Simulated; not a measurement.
# The false plateau in GW convergence: BaTiO3 (Barioperovskite)

Can the band sum of G0W0 be converged at a fixed screening cutoff? A test on BaTiO3 (Barioperovskite).

Main program and level: unnamed code; G0W0 on LDA, plane waves, PAW; PAW set soft_1.

This is a report of a sequence of runs, with most program output left out.

## (1) The starting structure

The structure is orthorhombic, space group Amm2 (No. 38). Conventional cell: a = 3.986 Å, b = 5.674 Å, c = 5.690 Å, α = 90.00°, β = 90.00°, γ = 90.00°. Ba has 12 O at 2.77 to 2.92 Å nearest. Nearest to Ti lie 6 O at 1.93 to 2.09 Å. O has 2 Ti at 2.00 Å and 4 Ba at 2.77 to 2.92 Å nearest. O has 2 Ti at 1.93 to 2.09 Å and 4 Ba at 2.81 to 2.84 Å nearest. Farther neighbours and most contacts between anions are not listed.

The cell and positions come from the Crystallography Open Database and are kept as given unless a step says otherwise. Spin-orbit coupling is left out unless a step names it.

## (2) 51 empty bands, screening to 50 eV

G0W0 replaces the xc potential by the self-energy, built once from these orbitals. Only a window of levels is corrected, while the sums run over the empty bands that the input names. This step takes PAW set soft_1 files.

input.yaml

```yaml
crystal:
  lattice:
    - [3.9855, 0.0, 0.0]
    - [0.0, 2.8369, 2.84515]
    - [0.0, -2.8369, 2.84515]
  atoms:
    - { symbol: Ba, position: [0.0, 0.0, 0.0] }
    - { symbol: Ti, position: [0.5, 0.5124, 0.5124] }
    - { symbol: O, position: [0.0, 0.4874, 0.4874] }
    - { symbol: O, position: [0.5, 0.50524, 0.99184] }
    - { symbol: O, position: [0.5, 0.99184, 0.50524] }
kpoints:
  mp_grid: { grid: [4, 4, 4] }
hamiltonian:
  xc: lda
  pseudopotentials: { kind: paw, paw: { folder: soft_1 }, xc_functional: pbe }
scf:
  occupations: { method: fixed }
gw:
  n_empty_bands: 51
  ecut_chi: 50
  qp_bands: [v2, c2]
  qp_kpoints: band_edges
  screening: { model: contour_deformation }
```

Run with:

```sh
$ dft run input.yaml --threads 2 --pin off --max-ram 73728MiB --backend cuda --events-out ev --progress --plain --runs-dir out --devices 1 --max-vram 13GiB
```

Wall time 7.3 s (1 × NVIDIA H100 80GB HBM3 (shared by 6 runs) with 2 threads of AMD EPYC 7R13 (Zen 3), shared host); peak memory 1 GiB.

Numbers from this step:

```yaml
bands_summed: 71
rpa_eps_infinity_on_this_mesh_eigenvalues: 6.596, 6.662, 6.729
plane_waves_in_the_screening_matrix: 57
q_points_in_the_mesh: 64
g0w0_gap_on_the_mesh: 3.634 eV
k_of_the_valence_top: -0.5, -0.5, -0.5
k_of_the_conduction_bottom: 0, 0, 0
starting_gap_on_the_mesh: 1.822 eV
z_at_the_valence_top: 0.7233
z_at_the_conduction_bottom: 0.7403
least_direct_g0w0_gap_on_the_computed_points: 3.738 eV
```

The gap on the mesh goes from 1.82 eV to 3.63 eV, a correction of +1.81 eV, though a band edge has moved to another state. The program marks an edge row as in doubt.

## (3) 268 empty bands, screening to 50 eV

input.yaml: that of step 2 with these lines changed.

```diff
@@ -19,3 +19,3 @@
 gw:
-  n_empty_bands: 51
+  n_empty_bands: 268
   ecut_chi: 50
```

Run time: 13 s. Hardware: 1 × NVIDIA H100 80GB HBM3 (shared by 6 runs) with 2 threads; peak memory 1.3 GiB.

Numbers from this step:

```
bands summed                                 : 288
RPA ε∞ on this mesh (eigenvalues)            : 6.614, 6.678, 6.745
plane waves in the screening matrix          : 57
G0W0 gap on the mesh                         : 3.527 eV
k of the valence top                         : -0.5, -0.5, -0.5
k of the conduction bottom                   : 0, 0, 0
starting gap on the mesh                     : 1.822 eV
least direct G0W0 gap on the computed points : 3.650 eV
```

Against the run with 4×4×4 mesh, 51 empty bands, screening to 50 eV, PAW set soft_1 files, the gap moves by −0.11 eV.

## (4) 146 empty bands, screening to 100 eV

Bands and screening cutoff are moved together, since each hides the error of the other.

input.yaml: that of step 3 with these lines changed.

```diff
@@ -19,4 +19,4 @@
 gw:
-  n_empty_bands: 268
-  ecut_chi: 50
+  n_empty_bands: 146
+  ecut_chi: 100
   qp_bands: [v2, c2]
```

Elapsed: 7.9 s, on 1 × NVIDIA H100 80GB HBM3 (shared by 6 runs) with 2 threads; peak memory 1.2 GiB; 8 s of CPU time.

The G0W0 gap on the mesh is 3.405 eV.

## (5) 759 empty bands, screening to 100 eV

input.yaml: that of step 4 with these lines changed.

```diff
@@ -19,3 +19,3 @@
 gw:
-  n_empty_bands: 146
+  n_empty_bands: 759
   ecut_chi: 100
```

It took 35 s on 1 × NVIDIA H100 80GB HBM3 (shared by 6 runs) with 2 threads; peak memory 2 GiB; 53 s of CPU time.

The G0W0 gap on the mesh is 3.372 eV.

## (6) 51 empty bands, screening to 150 eV

input.yaml: that of step 5 with these lines changed.

```diff
@@ -19,4 +19,4 @@
 gw:
-  n_empty_bands: 759
-  ecut_chi: 100
+  n_empty_bands: 51
+  ecut_chi: 150
   qp_bands: [v2, c2]
```

Run time: 7.1 s. Hardware: 1 × NVIDIA H100 80GB HBM3 (shared by 6 runs) with 2 threads; peak memory 1.2 GiB.

The G0W0 gap on the mesh is 3.429 eV.

## (7) 268 empty bands, screening to 150 eV

input.yaml: that of step 6 with these lines changed.

```diff
@@ -19,3 +19,3 @@
 gw:
-  n_empty_bands: 51
+  n_empty_bands: 268
   ecut_chi: 150
```

Elapsed: 12 s, on 1 × NVIDIA H100 80GB HBM3 (shared by 6 runs) with 2 threads; peak memory 1.4 GiB; 15 s of CPU time.

The G0W0 gap on the mesh is 3.416 eV.

## (8) 476 empty bands, screening to 220 eV

input.yaml: that of step 7 with these lines changed.

```diff
@@ -19,4 +19,4 @@
 gw:
-  n_empty_bands: 268
-  ecut_chi: 150
+  n_empty_bands: 476
+  ecut_chi: 220
   qp_bands: [v2, c2]
```

The job ended after 29 s (1 × NVIDIA H100 80GB HBM3 (shared by 6 runs) with 2 threads; peak memory 2 GiB; 40 s of CPU time).

The G0W0 gap on the mesh is 3.458 eV.

## (9) 146 empty bands, screening to 300 eV

input.yaml: that of step 8 with these lines changed.

```diff
@@ -19,4 +19,4 @@
 gw:
-  n_empty_bands: 476
-  ecut_chi: 220
+  n_empty_bands: 146
+  ecut_chi: 300
   qp_bands: [v2, c2]
```

Wall time 16 s (1 × NVIDIA H100 80GB HBM3 (shared by 6 runs) with 2 threads); peak memory 2.6 GiB; 20 s of CPU time.

The G0W0 gap on the mesh is 3.418 eV.

## (10) 759 empty bands, screening to 300 eV

input.yaml: that of step 9 with these lines changed.

```diff
@@ -19,3 +19,3 @@
 gw:
-  n_empty_bands: 146
+  n_empty_bands: 759
   ecut_chi: 300
```

The job ended after 43 s (1 × NVIDIA H100 80GB HBM3 (shared by 6 runs) with 2 threads; peak memory 3.2 GiB).

The G0W0 gap on the mesh is 3.484 eV.

## (11) The grid

Start LDA, 4×4×4 mesh. Times are wall times on 1 × NVIDIA H100 80GB HBM3 (shared by 6 runs) with 2 threads of AMD EPYC 7R13 (Zen 3), shared host, good to a factor of about two.

```csv
cutoff (eV),plane waves at q = 0,bands summed,gap (eV),Σc valence (eV),Σc conduction (eV),time
50,57,71,3.634,5.07,-5.86,7.3 s
50,57,288,3.527,4.81,-6.28,13 s
100,147,166,3.405,4.83,-6.39,7.9 s
100,147,779,3.372,4.65,-6.59,35 s
150,255,71,3.429,5.21,-5.98,7.1 s
150,255,288,3.416,4.64,-6.57,12 s
220,461,496,3.458,4.48,-6.68,29 s
300,743,166,3.418,4.82,-6.38,16 s
300,743,779,3.484,4.40,-6.74,43 s
```

## (12) Outcome

| Quantity | Value |
| --- | --- |
| 71 bands, 50 eV | 3.634 eV |
| 288 bands, 50 eV | 3.527 eV |
| 166 bands, 100 eV | 3.405 eV |
| 779 bands, 100 eV | 3.372 eV |
| 71 bands, 150 eV | 3.429 eV |
| 288 bands, 150 eV | 3.416 eV |
| 496 bands, 220 eV | 3.458 eV |
| 166 bands, 300 eV | 3.418 eV |
| 779 bands, 300 eV | 3.484 eV |
| estimated limit along the diagonal | 3.53 eV |
| mesh and start | 4×4×4, LDA |

At 50 eV, going from 71 to 288 bands moves the gap by −0.11 eV. At 100 eV, going from 166 to 779 bands moves the gap by −0.03 eV. At 150 eV, going from 71 to 288 bands moves the gap by −0.01 eV. At 300 eV, going from 166 to 779 bands moves the gap by +0.07 eV. At 71 bands, raising the cutoff from 50 to 150 eV moves it by −0.21 eV. At 288 bands, raising the cutoff from 50 to 150 eV moves it by −0.11 eV. At 166 bands, raising the cutoff from 100 to 300 eV moves it by +0.01 eV. At 779 bands, raising the cutoff from 100 to 300 eV moves it by +0.11 eV. Along the diagonal, where both rise together, the two highest rungs point to 3.53 eV. Gaps are over the mesh's points; an edge off the mesh would be missed. A low cutoff hides what high bands add, so a band series at one cutoff can look settled before the gap is. The 4×4×4 mesh is coarse for this cell (its supercell is 16 Å along the shortest edge). The RPA ε∞ on it, from the LDA start, is 6.48, 6.54 and 6.60; such meshes misread the long-range screening, most where the gap is narrow. The many-body steps are scalar-relativistic: spin-orbit coupling is not in them.

[Paths, hosts, dates, memory and timing lines, banners, echoed tables and standing remarks are left out of the program output.]

[Logs are printed without paths, hosts, clocks, repeated set-up lines and the standing remarks that a program may print on its own settings, such as how far it seeks lower states.]

[Runs of the session that timed out or met a known fault of the program may be left out.]

[Cells called generated may have been cut or substituted from an entry of the Crystallography Open Database or the Materials Project.]

[Hosts, paths, dates, database ids (printed as entryN), source tags and the programs' standing remarks are cut or masked in the printed files.]
